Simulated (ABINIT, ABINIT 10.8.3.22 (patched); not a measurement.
## A GW chain in ABINIT: MgO (Fm-3m)

How does a plane-wave GW calculation on MgO (Fm-3m) run from the first input to the gap?

Program: ABINIT 10.8.3.22 (patched build). Level of theory: PBE and many-body steps on it, plane waves. Results are calculated unless marked as measured.

**The experiments to reproduce.**

- Gap 7.83 eV: direct gap at Gamma, low temperature; bulk crystal (literature value) (quoted in “The Band-Gap Studies of Short-Period CdO/MgO Superlattices”, 2021, pmc:8035356).

**1. Starting point**

It takes space group Fm-3m (No. 225, cubic). Conventional cell: a = 4.194 Å, b = 4.194 Å, c = 4.194 Å, α = 90.00°, β = 90.00°, γ = 90.00°. Mg has 6 O at 2.10 Å nearest. Nearest to O lie 6 Mg at 2.10 Å. Farther neighbours and most contacts between anions are not listed.

The cell and positions are those that the Materials Project relaxed with its own functionals (PBE, PBE+U or r2SCAN), kept fixed.

**2. Ground state**

This step: ABINIT 10.8.3.22 (patched build); DFT, PBE, plane waves, norm-conserving pseudopotentials.

The ground-state density comes first.

The input, run.abi:

```
acell 3*1.0 Angstrom
rprim 
  -0.000000000000 2.097001392700 2.097001392700
  2.097001392700 0.000000000000 2.097001392700
  2.097001392700 2.097001392700 0.000000000000
ntypat 2
znucl 12 8
natom 2
typat 1 2
xred 
  0.000000000000 0.000000000000 0.000000000000
  0.500000000000 0.500000000000 0.500000000000
pp_dirpath "pseudos"
pseudos "Mg.upf, O.upf"
ecut 38
ngkpt 8 8 8
nshiftk 1
shiftk 0 0 0
kptopt 1
chksymbreak 0
nband 13
occopt 1
tolvrs 1e-10
nstep 60
prtwf 0
optforces 0
optstress 0
indata_prefix "in"
outdata_prefix "out"
tmpdata_prefix "tmp"
```

Launch:

```console
$ abinit run.abi > log
```

Numbers of over 12 decimals in the logs are rounded to 6 here.

The log of the run:

```text
.Version 10.8.3.22 of ABINIT. v10.8.2 released Aug 2026.

 Symmetries : space group Fm -3 m (#225); Bravais cF (face-center cubic)
================================================================================
 Values of the parameters that define the memory need of the present run
     intxc =       0    ionmov =       0      iscf =       7    lmnmax =       5
     lnmax =       5     mgfft =      32  mpssoang =       3    mqgrid =    3001
     natom =       2  nloc_mem =       1    nspden =       1   nspinor =       1
    nsppol =       1      nsym =      48    n1xccc =    2501    ntypat =       2
    occopt =       1   xclevel =       2
-    mband =          13        mffmem =           1         mkmem =          29
       mpw =        1410          nfft =       32768          nkpt =          29
================================================================================
  Rough estimation (10% accuracy) of disk space for files :
================================================================================

--------------------------------------------------------------------------------
------------- Echo of variables that govern the present computation ------------
--------------------------------------------------------------------------------
 -outvars: echo values of preprocessed input variables --------
            acell      1.8897261259E+00  1.8897261259E+00  1.8897261259E+00 Bohr

      chksymbreak           0
             ecut      3.80000000E+01 Hartree
-          fftalg         112

              ixc     -101130
              kpt      0.00000000E+00  0.00000000E+00  0.00000000E+00
                       1.25000000E-01  0.00000000E+00  0.00000000E+00
                       2.50000000E-01  0.00000000E+00  0.00000000E+00
                       3.75000000E-01  0.00000000E+00  0.00000000E+00
                       5.00000000E-01  0.00000000E+00  0.00000000E+00
                       1.25000000E-01  1.25000000E-01  0.00000000E+00
                       2.50000000E-01  1.25000000E-01  0.00000000E+00
                       3.75000000E-01  1.25000000E-01  0.00000000E+00
                       5.00000000E-01  1.25000000E-01  0.00000000E+00
   [... 18 further rows ...]
                      -3.75000000E-01  5.00000000E-01  1.25000000E-01
                      -2.50000000E-01  5.00000000E-01  2.50000000E-01
         kptrlatt        8    0    0      0    8    0      0    0    8
          kptrlen      4.48334925E+01
P           mkmem          29
            natom           2
            nband          13
            ngfft          32      32      32
             nkpt          29
            nstep          60
             nsym          48
           ntypat           2
              occ      2.000000  2.000000  2.000000  2.000000  2.000000  2.000000
                       2.000000  2.000000  0.000000  0.000000  0.000000  0.000000
                       0.000000
        optforces           0
        optstress           0
            prtwf           0
            rprim     -0.0000000000E+00  2.0970013927E+00  2.0970013927E+00
[...]
spgroup         225

           tolvrs      1.00000000E-10

             xred      0.0000000000E+00  0.0000000000E+00  0.0000000000E+00
[...]
znucl       12.00000    8.00000

================================================================================

 chkinp: Checking input parameters for consistency.

================================================================================
== DATASET  1 ==================================================================
-   mpi_nproc: 1, omp_nthreads: -1 (-1 if OMP is not activated)

--- !DatasetInfo
iteration_state: {dtset: 1, }
dimensions: {natom: 2, nkpt: 29, mband: 13, nsppol: 1, nspinor: 1, nspden: 1, mpw: 1410, }
cutoff_energies: {ecut:  38.0, pawecutdg:  -1.0, }
electrons: {nelect:   1.60000000E+01, charge:   0.00000000E+00, occopt:   1.00000000E+00, tsmear:   1.00000000E-02, }

 Real(R)+Recip(G) space primitive vectors, cartesian coordinates (Bohr,Bohr^-1):
 R(1)=  0.0000000  3.9627583  3.9627583  G(1)= -0.1261747  0.1261747  0.1261747
 R(2)=  3.9627583  0.0000000  3.9627583  G(2)=  0.1261747 -0.1261747  0.1261747
 R(3)=  3.9627583  3.9627583  0.0000000  G(3)=  0.1261747  0.1261747 -0.1261747
 Unit cell volume ucvol=  1.2445798E+02 bohr^3
 Angles (23,13,12)=  6.00000000E+01  6.00000000E+01  6.00000000E+01 degrees

 getcut: wavevector=  0.0000  0.0000  0.0000  ngfft=  32  32  32
         ecut(hartree)=     38.000   => boxcut(ratio)=   2.05769

--- Pseudopotential description ------------------------------------------------
- Mg Generated using ONCVPSP code by D. R. Hamann
- 12.00000  10.00000  171031                  znucl, zion, pspdat
12 -101130 1 -1 1510                          pspcod,pspxc,lmax,lloc,mmax
     nproj     2     2     0
  pspatm : epsatm=    9.22893308
         --- l  ekb(1:nproj) -->
[...]
pspatm: atomic psp has been read  and splines computed

- O Generated using ONCVPSP code by D. R. Hamann
-  8.00000   6.00000  171031                  znucl, zion, pspdat
12 -101130 2 -1 936                           pspcod,pspxc,lmax,lloc,mmax
     nproj     2     2     1
  pspatm : epsatm=    6.19545534
         --- l  ekb(1:nproj) -->
[...]
1   -4.717130   -1.149271
             2   -1.331955
 pspatm: atomic psp has been read  and splines computed

   2.46790215E+02                                ecore*ucvol(ha*bohr**3)
--------------------------------------------------------------------------------

_setup2: Arith. and geom. avg. npw (full set) are    1393.920    1393.901

================================================================================

--- !BeginCycle
iteration_state: {dtset: 1, }
solver: {iscf: 7, nstep: 60, nline: 4, wfoptalg: 0, }
tolerances: {tolvrs: 1.00E-10, }

     iter   Etot(hartree)      deltaE(h)  residm     vres2
 ETOT  1  -75.935065408622    -7.594E+01 9.238E-02 3.759E+02
 ETOT  2  -75.948061304470    -1.300E-02 1.782E-03 3.414E+02
 ETOT  3  -76.049589092534    -1.015E-01 3.706E-03 3.355E+00
 ETOT  4  -76.050443848705    -8.548E-04 6.433E-04 6.727E-03
 ETOT  5  -76.050444348283    -4.996E-07 3.028E-04 2.929E-04
 ETOT  6  -76.050444431524    -8.324E-08 1.825E-04 1.734E-05
 ETOT  7  -76.050444434782    -3.258E-09 9.311E-05 2.500E-07
 ETOT  8  -76.050444434798    -1.646E-11 6.468E-05 1.722E-08
 ETOT  9  -76.050444434803    -4.476E-12 3.138E-05 4.688E-11

 At SCF step    9       vres2   =  4.69E-11 < tolvrs=  1.00E-10 =>converged.

--- !ResultsGS
iteration_state: {dtset: 1, }
comment   : Summary of ground state results
lattice_vectors:
- [ -0.0000000,   3.9627583,   3.9627583, ]
- [  3.9627583,   0.0000000,   3.9627583, ]
- [  3.9627583,   3.9627583,   0.0000000, ]
lattice_lengths: [   5.60419,    5.60419,    5.60419, ]
lattice_angles: [ 60.000,  60.000,  60.000, ] # degrees, (23, 13, 12)
lattice_volume:   1.2445798E+02
convergence: {deltae: -4.476E-12, res2:  4.688E-11, residm:  3.138E-05, diffor:  0.000E+00, }
etotal    :  -7.60504444E+01
entropy   :   0.00000000E+00
fermie    :   1.77897150E-01
cartesian_stress_tensor: null
pressure_GPa: null
xred      :
- [  0.0000E+00,   0.0000E+00,   0.0000E+00, Mg]
- [  5.0000E-01,   5.0000E-01,   5.0000E-01,  O]
cartesian_forces: null
force_length_stats: {min: null, max: null, mean: null, }

 Integrated electronic density in atomic spheres:
 ------------------------------------------------
 Atom  Sphere_radius  Integrated_density
    1        2.00000          8.40527242
    2        2.00000          6.31969377
================================================================================

 ----iterations are completed or convergence reached----

 Mean square residual over all n,k,spin=   88.198E-09; max=  31.375E-06
 reduced coordinates (array xred) for    2 atoms
       0.000000000000      0.000000000000      0.000000000000
       0.500000000000      0.500000000000      0.500000000000
 rms dE/dt=  0.0000E+00; max dE/dt=  0.0000E+00; dE/dt below (all hartree)
    1       0.000000000000      0.000000000000      0.000000000000
    2       0.000000000000      0.000000000000      0.000000000000

 cartesian coordinates (angstrom) at end:
    1      0.000000     0.000000     0.000000
    2      2.097001     2.097001     2.097001
 length scales=  1.889726125908  1.889726125908  1.889726125908 bohr
              =  1.000000000000  1.000000000000  1.000000000000 angstroms
 prteigrs : about to open file out_EIG
 Fermi (or HOMO) energy (hartree) =   0.17790   Average Vxc (hartree)=  -0.42142
 Eigenvalues (hartree) for nkpt=  29  k points:
 kpt#   1, nband= 13, wtk=  0.00195, kpt=  0.0000  0.0000  0.0000 (reduced coord)
  -2.47971   -1.25783   -1.25783   -1.25783   -0.45613    0.17790    0.17790    0.17790
   0.35778    0.76721    0.76721    0.76721    0.90692
 prteigrs : prtvol=0 or 1, do not print more k-points.

--- !EnergyTerms
iteration_state     : {dtset: 1, }
comment             : Components of total free energy in Hartree
kinetic             :  4.53474650730917E+01
hartree             :  2.06541409295740E+01
xc                  : -1.22547802114031E+01
Ewald energy        : -4.75873828125848E+01
psp_core            :  1.98291994737388E+00
local_psp           : -6.34768462250480E+01
non_local_psp       : -2.07159611358062E+01
total_energy        : -7.60504444348025E+01
total_energy_eV     : -2.06943801769393E+03
band_energy         : -1.27012741502432E+01

== END DATASET(S) ==============================================================
================================================================================

 -outvars: echo values of variables after computation  --------
           etotal     -7.6050444435E+01
            nband          13
             nkpt          29
          spgroup         225
 [... the other variables as echoed above ...]

 Calculation completed.
```

It took 17 s on 1 MPI rank of Intel Xeon Platinum 8259CL at 2.50GHz (Skylake/Cascade Lake), shared host; peak memory 0.07 GiB.

Numbers from this step:

| Quantity | Value |
| --- | --- |
| total energy | -2069.4380 eV |
| gap | 4.895 eV |
| k of the valence top | 0, 0, 0 |
| k of the conduction bottom | 0, 0, 0 |
| least direct gap | 4.895 eV |

The gap is direct, at Γ.

(Part 1 of 3 ends here.)

[Paths, hosts, dates, memory and timing lines, banners, echoed tables and standing remarks are left out of the program output.]

[Logs are printed without paths, hosts, clocks, repeated set-up lines and the standing remarks that a program may print on its own settings, such as how far it seeks lower states.]

[Runs of the session that timed out or met a known fault of the program may be left out.]

[Hosts, paths, dates, database ids (printed as entryN), source tags and the programs' standing remarks are cut or masked in the printed files.]

[G0W0 gaps are taken among the corrected bands and points alone; a level outside them can change the order at an edge.]

[Where the unnamed code stands beside ABINIT at settings called matched, ABINIT's density can come from a denser mesh and the files from another edition; pairs whose starting gaps differed by over 0.03 eV were left out, so agreement reads better than it is.]
